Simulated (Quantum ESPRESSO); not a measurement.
# Simulated XPS, UPS and emission spectra of HgS, part 4 of 15

What would valence photoemission of HgS look like, and what sets its shape?

Quantum ESPRESSO 7.5; DFT, PBE, plane waves, ultrasoft GBRV pseudopotentials, scalar-relativistic (the session's first sound run).

So far. Step 2 (The base run: self-consistent run): At this level the gap is 1.42 eV on the k-mesh of the self-consistent run, which can miss the band edges.

### Step 4. Projected DOS and spectra (continued)

Window up to 10.1 eV. Shell moments, by row:

| element | shell | occupied states an atom | centre of occupied part (eV) | rms width of occupied part (eV) | centre up to the window's top (eV) | rms width up to the window's top (eV) |
| --- | --- | --- | --- | --- | --- | --- |
| Hg | 5d | 9.886 | -6.176 | 1.36 | -6.077 | 1.692 |
| Hg | 6s | 1.013 | -4.73 | 3.094 | -0.885 | 4.886 |
| Hg | 6p | 0.9725 | -6.317 | 4.674 | 3.65 | 5.814 |
| S | 3s | 1.633 | -11.16 | 3.112 | -8.708 | 6.493 |
| S | 3p | 4.437 | -2.655 | 2.134 | -0.9763 | 3.752 |

Recipe: projected DOS times atomic cross section and asymmetry factor (linear light, 0° from the polarisation), occupied states only, a Lorentzian width of 0.1 eV growing by 0.03 eV per eV of binding energy, and a resolution of 0.35 eV. Curves are cut 10 eV under the photon energy, above any shell that the free atom's threshold puts out of reach, or at the lower edge of the window: 11.1 eV at 21.2 eV, 13.7 eV at 60 eV, 13.7 eV at 1486.7 eV and 13.7 eV at 8047.8 eV. Matrix elements of the solid and inelastic losses aren't modelled, nor non-dipole terms, which matter above 3 keV.

Share of each shell in the spectrum's area (%), by photon energy:

| shell | 21.2 eV | 60 eV | 1486.7 eV | 8047.8 eV |
| --- | --- | --- | --- | --- |
| Hg 5d | 51.8 | 92.2 | 88.7 | 88.1 |
| Hg 6s | 0.7 | 0.0 | 1.3 | 4.4 |
| Hg 6p | 1.8 | 0.1 | 0.4 | 1.1 |
| S 3s | 0.0 | 2.7 | 6.3 | 5.9 |
| S 3p | 45.8 | 4.9 | 3.3 | 0.4 |

Cross sections used, in Mb an electron:

| shell | 21.2 eV | 60 eV | 1486.7 eV | 8047.8 eV |
| --- | --- | --- | --- | --- |
| Hg 5d | 1.9 | 1.6 | 0.0028 | 4.7e-5 |
| Hg 6s | 0.13 | 0.013 | 3.3e-4 | 1.7e-5 |
| Hg 6p | 0.28 | 0.021 | 1.1e-4 | 4.9e-6 |
| S 3s | - | 0.19 | 9.8e-4 | 1.5e-5 |
| S 3p | 1.1 | 0.18 | 2.5e-4 | 8.4e-7 |

### Step 5. The base run: bands

The bands are solved at chosen points on the fixed potential.

The input, bands.in:

```
&control
  calculation = 'bands'
  prefix = 'pes'
  outdir = './tmp'
  pseudo_dir = './pp'
  verbosity = 'high'
/
&system
  ibrav = 0
  nat = 6
  ntyp = 2
  ecutwfc = 40.0
  ecutrho = 200.0
  occupations = 'smearing'
  nbnd = 43
  smearing = 'fd'
  degauss = 0.00147
/
&electrons
  conv_thr = 3.6e-08
  mixing_beta = 0.5
  electron_maxstep = 120
  diago_full_acc = .true.
/
ATOMIC_SPECIES
Hg 200.5920 hg_pbe_v1.uspp.F.UPF
S 32.0600 s_pbe_v1.4.uspp.F.UPF
CELL_PARAMETERS angstrom
 4.145000000 0.000000000 0.000000000
 -2.072500000 3.589675299 0.000000000
 0.000000000 0.000000000 9.496000000
ATOMIC_POSITIONS crystal
Hg 0.280200000 0.280200000 0.000000000
Hg 0.000000000 0.719800000 0.333333333
Hg 0.719800000 0.000000000 0.666666667
S 0.511100000 0.511100000 0.500000000
S 0.000000000 0.488900000 0.833333333
S 0.488900000 0.000000000 0.166666667
K_POINTS crystal
93
 0.00000000 0.00000000 0.00000000 1
 0.05000000 0.00000000 0.00000000 1
 0.10000000 0.00000000 0.00000000 1
 0.15000000 0.00000000 0.00000000 1
 0.20000000 0.00000000 0.00000000 1
 0.25000000 0.00000000 0.00000000 1
 ! [... 85 more points ...]
 0.33333300 0.33333300 0.05000000 1
 0.33333300 0.33333300 0.00000000 1
```

The run is started by

```console
OMP_NUM_THREADS=1 mpirun -n 4 pw.x -nk 4 -in bands.in > bands.out
```

Output:

```text
[banner, memory and clock lines left out]
Program PWSCF v.7.5 starts

          URL

     Atomic positions and unit cell read from directory:
     ./tmp/pes.save/

     Message from routine setup:
     using ibrav=0 with symmetry is DISCOURAGED, use correct ibrav instead

     G-vector sticks info

     bravais-lattice index     =            0
     lattice parameter (alat)  =       7.8329  a.u.
     unit-cell volume          =     953.4919 (a.u.)^3
     number of atoms/cell      =            6
     number of atomic types    =            2
     number of electrons       =        54.00
     number of Kohn-Sham states=           43
     kinetic-energy cutoff     =      40.0000  Ry
     charge density cutoff     =     200.0000  Ry
     Exchange-correlation=  SLA  PW   PBX  PBC
                           (   1   4   3   4   0   0   0)

     celldm(1)=   7.832915  celldm(2)=   0.000000  celldm(3)=   0.000000
     celldm(4)=   0.000000  celldm(5)=   0.000000  celldm(6)=   0.000000

     crystal axes: (cart. coord. in units of alat)
               a(1) = (   1.000000   0.000000   0.000000 )
               a(2) = (  -0.500000   0.866025   0.000000 )
               a(3) = (   0.000000   0.000000   2.290953 )

     reciprocal axes: (cart. coord. in units 2 pi/alat)
               b(1) = (  1.000000  0.577350 -0.000000 )
               b(2) = (  0.000000  1.154701  0.000000 )
               b(3) = (  0.000000 -0.000000  0.436500 )

     PseudoPot. # 1 for Hg read from file:
     ./pp/hg_pbe_v1.uspp.F.UPF
     Pseudo is Ultrasoft + core correction, Zval = 12.0
     Generated by new atomic code, or converted to UPF format
     Using radial grid of  985 points,  6 beta functions with:
                l(1) =   0
                l(2) =   0
                l(3) =   1
                l(4) =   1
                l(5) =   2
                l(6) =   2
     Q(r) pseudized with  8 coefficients,  rinner =    2.000   2.000   2.000
                                                       2.000   2.000

     PseudoPot. # 2 for S  read from file:
     ./pp/s_pbe_v1.4.uspp.F.UPF
     Pseudo is Ultrasoft + core correction, Zval =  6.0
     Generated by new atomic code, or converted to UPF format
     Using radial grid of  907 points,  6 beta functions with:
                l(1) =   0
                l(2) =   0
                l(3) =   1
                l(4) =   1
                l(5) =   2
                l(6) =   2
     Q(r) pseudized with  8 coefficients,  rinner =    1.300   1.300   1.300
                                                       1.300   1.300

     atomic species   valence    mass     pseudopotential
     Hg               12.00   200.59200     Hg( 1.00)
     S                 6.00    32.06000     S ( 1.00)

      6 Sym. Ops. (no inversion) found ( 4 have fractional translation)

                                    s                        frac. trans.

      isym =  1     identity

 cryst.   s( 1) = (     1          0          0      )
                  (     0          1          0      )
                  (     0          0          1      )

 cart.    s( 1) = (  1.0000000 -0.0000000  0.0000000 )
                  (  0.0000000  1.0000000  0.0000000 )
                  (  0.0000000  0.0000000  1.0000000 )

      isym =  2     180 deg rotation - cart. axis [1,0,0]

 cryst.   s( 2) = (     1          0          0      )    f =( -0.0000000 )
                  (    -1         -1          0      )       (  0.0000000 )
                  (     0          0         -1      )       ( -0.3333333 )

 cart.    s( 2) = (  1.0000000  0.0000000  0.0000000 )    f =( -0.0000000 )
                  (  0.0000000 -1.0000000  0.0000000 )       (  0.0000000 )
                  (  0.0000000  0.0000000 -1.0000000 )       ( -0.7636510 )

      isym =  3     120 deg rotation - cryst. axis [0,0,1]

 cryst.   s( 3) = (     0          1          0      )    f =( -0.0000000 )
                  (    -1         -1          0      )       (  0.0000000 )
                  (     0          0          1      )       (  0.3333333 )

 cart.    s( 3) = ( -0.5000000 -0.8660254  0.0000000 )    f =( -0.0000000 )
                  (  0.8660254 -0.5000000  0.0000000 )       (  0.0000000 )
                  (  0.0000000  0.0000000  1.0000000 )       (  0.7636510 )

      isym =  4     120 deg rotation - cryst. axis [0,0,-1]

 cryst.   s( 4) = (    -1         -1          0      )    f =( -0.0000000 )
                  (     1          0          0      )       (  0.0000000 )
                  (     0          0          1      )       ( -0.3333333 )

 cart.    s( 4) = ( -0.5000000  0.8660254  0.0000000 )    f =( -0.0000000 )
                  ( -0.8660254 -0.5000000  0.0000000 )       (  0.0000000 )
                  (  0.0000000  0.0000000  1.0000000 )       ( -0.7636510 )

      isym =  5     180 deg rotation - cryst. axis [0,1,0]

 cryst.   s( 5) = (    -1         -1          0      )    f =( -0.0000000 )
                  (     0          1          0      )       (  0.0000000 )
                  (     0          0         -1      )       (  0.3333333 )

 cart.    s( 5) = ( -0.5000000 -0.8660254  0.0000000 )    f =( -0.0000000 )
                  ( -0.8660254  0.5000000  0.0000000 )       (  0.0000000 )
                  (  0.0000000  0.0000000 -1.0000000 )       (  0.7636510 )

      isym =  6     180 deg rotation - cryst. axis [1,1,0]

 cryst.   s( 6) = (     0          1          0      )
                  (     1          0          0      )
                  (     0          0         -1      )

 cart.    s( 6) = ( -0.5000000  0.8660254  0.0000000 )
                  (  0.8660254  0.5000000  0.0000000 )
                  (  0.0000000  0.0000000 -1.0000000 )

   Cartesian axes

     site n.     atom                  positions (alat units)
         1        Hg     tau(   1) = (   0.1401000   0.2426603   0.0000000  )
         2        Hg     tau(   2) = (  -0.3599000   0.6233651   0.7636510  )
         3        Hg     tau(   3) = (   0.7198000   0.0000000   1.5273020  )
         4        S      tau(   4) = (   0.2555500   0.4426256   1.1454765  )
         5        S      tau(   5) = (  -0.2444500   0.4233998   1.9091275  )
         6        S      tau(   6) = (   0.4889000   0.0000000   0.3818255  )

   Crystallographic axes

     site n.     atom                  positions (cryst. coord.)
         1        Hg     tau(   1) = (  0.2802000  0.2802000  0.0000000  )
         2        Hg     tau(   2) = ( -0.0000000  0.7198000  0.3333333  )
         3        Hg     tau(   3) = (  0.7198000  0.0000000  0.6666667  )
         4        S      tau(   4) = (  0.5111000  0.5111000  0.5000000  )
         5        S      tau(   5) = ( -0.0000000  0.4889000  0.8333333  )
[...]
k(   14) = (   0.4499999   0.3752775   0.0000000), wk =   0.0215054
        k(   15) = (   0.4333332   0.4041450   0.0000000), wk =   0.0215054
        k(   16) = (   0.4166665   0.4330124   0.0000000), wk =   0.0215054
[...]
cryst. coord.
[...]
k(   86) = (   0.3333330   0.3333330   0.3500000), wk =   0.0215054
        k(   87) = (   0.3333330   0.3333330   0.3000000), wk =   0.0215054
        k(   88) = (   0.3333330   0.3333330   0.2500000), wk =   0.0215054
        k(   89) = (   0.3333330   0.3333330   0.2000000), wk =   0.0215054
        k(   90) = (   0.3333330   0.3333330   0.1500000), wk =   0.0215054
        k(   91) = (   0.3333330   0.3333330   0.1000000), wk =   0.0215054
        k(   92) = (   0.3333330   0.3333330   0.0500000), wk =   0.0215054
        k(   93) = (   0.3333330   0.3333330   0.0000000), wk =   0.0215054

     Dense  grid:    45615 G-vectors     FFT dimensions: (  36,  36,  81)

     Smooth grid:    32641 G-vectors     FFT dimensions: (  32,  32,  75)

     Dynamical RAM for                 wfc:       2.67 MB

     Dynamical RAM for     wfc (w. buffer):       2.67 MB

     Dynamical RAM for           str. fact:       1.39 MB

     Dynamical RAM for           local pot:       0.00 MB

     Dynamical RAM for          nlocal pot:       6.71 MB

     Dynamical RAM for                qrad:       2.27 MB

     Dynamical RAM for          rho,v,vnew:       4.49 MB

     Dynamical RAM for           G-vectors:       2.86 MB

     Dynamical RAM for          h,s,v(r/c):       0.34 MB

     Dynamical RAM for          <psi|beta>:       0.07 MB

     Dynamical RAM for                 psi:       5.34 MB

     Dynamical RAM for                hpsi:       5.34 MB

     Dynamical RAM for                spsi:       5.34 MB

     Dynamical RAM for      wfcinit/wfcrot:       5.39 MB

     Dynamical RAM for           addusdens:      33.41 MB

     The potential is recalculated from file :
     ./tmp/pes.save/charge-density

     Starting wfcs are   39 randomized atomic wfcs +    4 random wfcs

     Band Structure Calculation
     Davidson diagonalization with overlap

     Computing kpt #:     1  of    24 on this pool

     Computing kpt #:     2  of    24 on this pool

     Computing kpt #:     3  of    24 on this pool

     Computing kpt #:     4  of    24 on this pool

     Computing kpt #:     5  of    24 on this pool

     Computing kpt #:     6  of    24 on this pool

     Computing kpt #:     7  of    24 on this pool

     Computing kpt #:     8  of    24 on this pool

     Computing kpt #:     9  of    24 on this pool

     Computing kpt #:    10  of    24 on this pool

     Computing kpt #:    11  of    24 on this pool

     Computing kpt #:    12  of    24 on this pool

     Computing kpt #:    13  of    24 on this pool
     c_bands:  1 eigenvalues not converged

     Computing kpt #:    14  of    24 on this pool

     Computing kpt #:    15  of    24 on this pool

     Computing kpt #:    16  of    24 on this pool

     Computing kpt #:    17  of    24 on this pool

     Computing kpt #:    18  of    24 on this pool

     Computing kpt #:    19  of    24 on this pool

     Computing kpt #:    20  of    24 on this pool

     Computing kpt #:    21  of    24 on this pool

     Computing kpt #:    22  of    24 on this pool

     Computing kpt #:    23  of    24 on this pool

     Computing kpt #:    24  of    24 on this pool

     ethr =  6.67E-11,  avg # of iterations = 67.4

     End of band structure calculation

          k = 0.0000 0.0000 0.0000 (  4075 PWs)   bands (ev):

    -6.1690  -5.2091  -5.2091  -0.1276  -0.1276   0.3436   0.3773   0.3773
     0.6887   0.8125   0.8966   0.8966   1.1607   1.1607   1.2604   1.2604
     1.3198   1.3269   3.0208   3.0208   5.2968   5.7426   5.7426   5.7549
     6.8353   7.1588   7.1588   8.6200  10.5530  10.5530  12.0704  12.0704
    12.8471  13.8151  13.8151  14.7786  15.7639  16.5398  16.5398  17.0741
    17.0741  17.3367  17.6518

          k = 0.0500 0.0289 0.0000 (  4059 PWs)   bands (ev):

    -6.1568  -5.2074  -5.2038  -0.1352  -0.1311   0.3436   0.3839   0.4033
     0.6911   0.8151   0.8983   0.8995   1.1586   1.1611   1.2524   1.2626
     1.3277   1.3279   3.0245   3.0353   5.2713   5.3522   5.7393   6.0571
     6.8054   7.1017   7.1347   8.6468  10.6301  10.6395  11.9452  12.0131
    12.8748  13.7751  13.8206  14.8050  15.7347  16.3736  16.5217  16.9739
    17.1281  17.4156  17.7407

          k = 0.1000 0.0577 0.0000 (  4057 PWs)   bands (ev):

    -6.1209  -5.2027  -5.1885  -0.1533  -0.1386   0.3521   0.4049   0.4608
     0.6964   0.8224   0.9048   0.9087   1.1526   1.1631   1.2360   1.2692
     1.3310   1.3449   3.0342   3.0766   4.9280   5.2014   5.7269   6.1910
     6.7015   6.9658   7.0903   8.7653  10.8055  10.8224  11.6947  11.8833
    12.9244  13.7250  13.7887  14.7189  15.7112  16.1492  16.5372  16.8003
    17.1411  17.6014  17.7723

          k = 0.1500 0.0866 0.0000 (  4059 PWs)   bands (ev):

    -6.0637  -5.1960  -5.1643  -0.1729  -0.1446   0.3639   0.4387   0.5313
[...]
17.0200  17.7177  17.8801

          k = 0.2000 0.1155 0.0000 (  4076 PWs)   bands (ev):

[...]
17.1677  17.7897  18.0605

          k = 0.2500 0.1443 0.0000 (  4068 PWs)   bands (ev):

[...]
17.5013  17.8699  18.2269

          k = 0.3000 0.1732 0.0000 (  4060 PWs)   bands (ev):

[...]
17.7715  17.9714  18.4693

          k = 0.3500 0.2021 0.0000 (  4068 PWs)   bands (ev):

[...]
17.9837  18.1277  18.7596

          k = 0.4000 0.2309 0.0000 (  4064 PWs)   bands (ev):

[...]
18.1926  18.3186  19.0435

          k = 0.4500 0.2598 0.0000 (  4066 PWs)   bands (ev):

[...]
18.3293  18.5257  19.2862

          k = 0.5000 0.2887 0.0000 (  4098 PWs)   bands (ev):

[...]
18.3757  18.6131  19.4606

          k = 0.4833 0.3175 0.0000 (  4084 PWs)   bands (ev):

[...]
18.3507  18.6417  19.4595

          k = 0.4667 0.3464 0.0000 (  4076 PWs)   bands (ev):

[...]
18.2842  18.7065  19.4403

          k = 0.4500 0.3753 0.0000 (  4070 PWs)   bands (ev):

[...]
18.1952  18.7540  19.3780

          k = 0.4333 0.4041 0.0000 (  4074 PWs)   bands (ev):

[...]
18.1041  18.7137  19.3052

          k = 0.4167 0.4330 0.0000 (  4102 PWs)   bands (ev):

[...]
18.0737  18.5745  19.2126

[...]
17.7606  18.5660  19.5329

          k = 0.2000 0.3464 0.2182 (  4074 PWs)   bands (ev):

[...]
17.5590  18.3086  19.0565

          k = 0.1667 0.2887 0.2182 (  4076 PWs)   bands (ev):

[...]
17.4642  18.1184  18.5930

          k = 0.1333 0.2309 0.2182 (  4074 PWs)   bands (ev):

[...]
17.4056  17.8956  18.1965

          k = 0.1000 0.1732 0.2182 (  4064 PWs)   bands (ev):

[...]
17.3159  17.6501  17.8673

          k = 0.0667 0.1155 0.2182 (  4068 PWs)   bands (ev):

[...]
16.8953  17.4626  17.8493

          k = 0.0333 0.0577 0.2182 (  4044 PWs)   bands (ev):

[...]
1.3407   1.3413   2.9152   3.8838   3.9373   5.7015   5.8064   5.9142
     6.9850   7.0226   7.1858   9.5814   9.5928  10.3704  11.8526  12.9998
    13.1155  13.7283  13.8731  14.6152  15.7300  15.8445  16.1868  16.3532
    16.4224  17.3769  17.7412

          k = 0.0000 0.0000 0.2182 (  4020 PWs)   bands (ev):

    -5.8949  -5.8949  -4.7371  -0.7217   0.2269   0.2269   0.5149   0.6815
     0.6815   0.6969   0.8776   0.8776   1.1774   1.2017   1.2270   1.2270
     1.3405   1.3405   2.9097   3.9362   3.9362   5.7722   5.8633   5.8633
     7.0808   7.1553   7.1553   9.5298   9.5298  10.1982  11.9912  13.0894
    13.0894  13.8569  13.8569  14.7653  15.7719  15.7719  16.1679  16.2717
    16.2717  17.3641  17.6479

          k = 0.5000 0.2887 0.2182 (  4084 PWs)   bands (ev):

[... further rows ...]
```

It took 70 s on 4 MPI ranks of Arm Neoverse V2, shared host; 4.7 min of CPU time.

This step gave:

```yaml
gap_on_the_path: 1.425 eV
least_direct_gap_on_the_path: 1.461 eV
valence_top_on_path: 1.00e-4 eV
```

Electronic bands along the path, in eV, zero at the valence-band maximum; v1 is the highest filled band, c1 the lowest empty one:

| point | v4 | v3 | v2 | v1 | c1 | c2 | c3 | c4 |
| --- | --- | --- | --- | --- | --- | --- | --- | --- |
| Γ | -1.44 | -0.36 | -0.04 | -0.04 | 1.43 | 3.36 | 3.36 | 4.88 |
| halfway | -1.56 | -1.13 | -0.55 | -0.27 | 2.38 | 3.11 | 3.77 | 3.94 |
| M | -2.05 | -1.11 | -0.75 | -0.67 | 1.76 | 3.00 | 3.01 | 3.41 |
| halfway | -1.82 | -1.24 | -0.95 | -0.94 | 2.04 | 2.83 | 3.50 | 4.29 |
| K | -2.63 | -1.35 | -0.83 | -0.83 | 2.44 | 2.76 | 2.76 | 5.58 |
| halfway | -1.55 | -1.20 | -1.08 | -0.27 | 2.79 | 2.96 | 3.59 | 4.51 |
| Γ | -1.44 | -0.36 | -0.04 | -0.04 | 1.43 | 3.36 | 3.36 | 4.88 |
| halfway | -1.30 | -0.21 | -0.09 | 0.00 | 1.68 | 3.04 | 3.15 | 4.77 |
| A | -1.33 | -0.11 | -0.04 | -0.04 | 2.33 | 2.33 | 3.00 | 4.80 |
| halfway | -1.53 | -0.92 | -0.70 | -0.30 | 2.50 | 2.92 | 3.55 | 4.15 |
| L | -1.83 | -1.77 | -0.75 | -0.70 | 2.04 | 2.69 | 3.15 | 4.05 |
| halfway | -2.18 | -1.93 | -1.11 | -0.52 | 2.45 | 2.73 | 3.67 | 4.01 |
| H | -2.05 | -1.97 | -1.97 | -0.60 | 2.73 | 3.38 | 3.38 | 4.93 |
| halfway | -1.52 | -1.01 | -0.82 | -0.51 | 2.64 | 2.85 | 3.64 | 4.65 |
| A | -1.33 | -0.11 | -0.04 | -0.04 | 2.33 | 2.33 | 3.00 | 4.80 |
| jump to L | -1.83 | -1.77 | -0.75 | -0.70 | 2.04 | 2.69 | 3.15 | 4.05 |
| halfway | -1.92 | -1.48 | -0.85 | -0.60 | 2.13 | 2.39 | 3.34 | 3.68 |
| M | -2.05 | -1.11 | -0.75 | -0.67 | 1.76 | 3.00 | 3.01 | 3.41 |
| jump to H | -2.05 | -1.97 | -1.97 | -0.60 | 2.73 | 3.38 | 3.38 | 4.93 |
| halfway | -2.27 | -1.61 | -1.47 | -0.56 | 2.63 | 2.79 | 3.25 | 5.19 |
| K | -2.63 | -1.35 | -0.83 | -0.83 | 2.44 | 2.76 | 2.76 | 5.58 |

At this level the gap is 1.42 eV on the path.

The path shows an indirect gap of 1.43 eV (valence top between Γ and A, conduction bottom at Γ). The least direct gap is 1.46 eV.

(Part 4 of 15 ends here.)

[Logs are printed without paths, hosts, clocks, repeated set-up lines and the standing remarks that a program may print on its own settings, such as how far it seeks lower states.]

[Hosts, paths, dates, database ids (printed as entryN), source tags and the programs' standing remarks are cut or masked in the printed files.]

[Maps of the electrostatic potential energy from the unnamed code leave out the sawtooth potential of an applied field or a dipole correction, so their vacuum need not be flat; work functions include it.]

[Peak lists hold at most the 14 tallest peaks of each spectrum; further lines can be left out.]
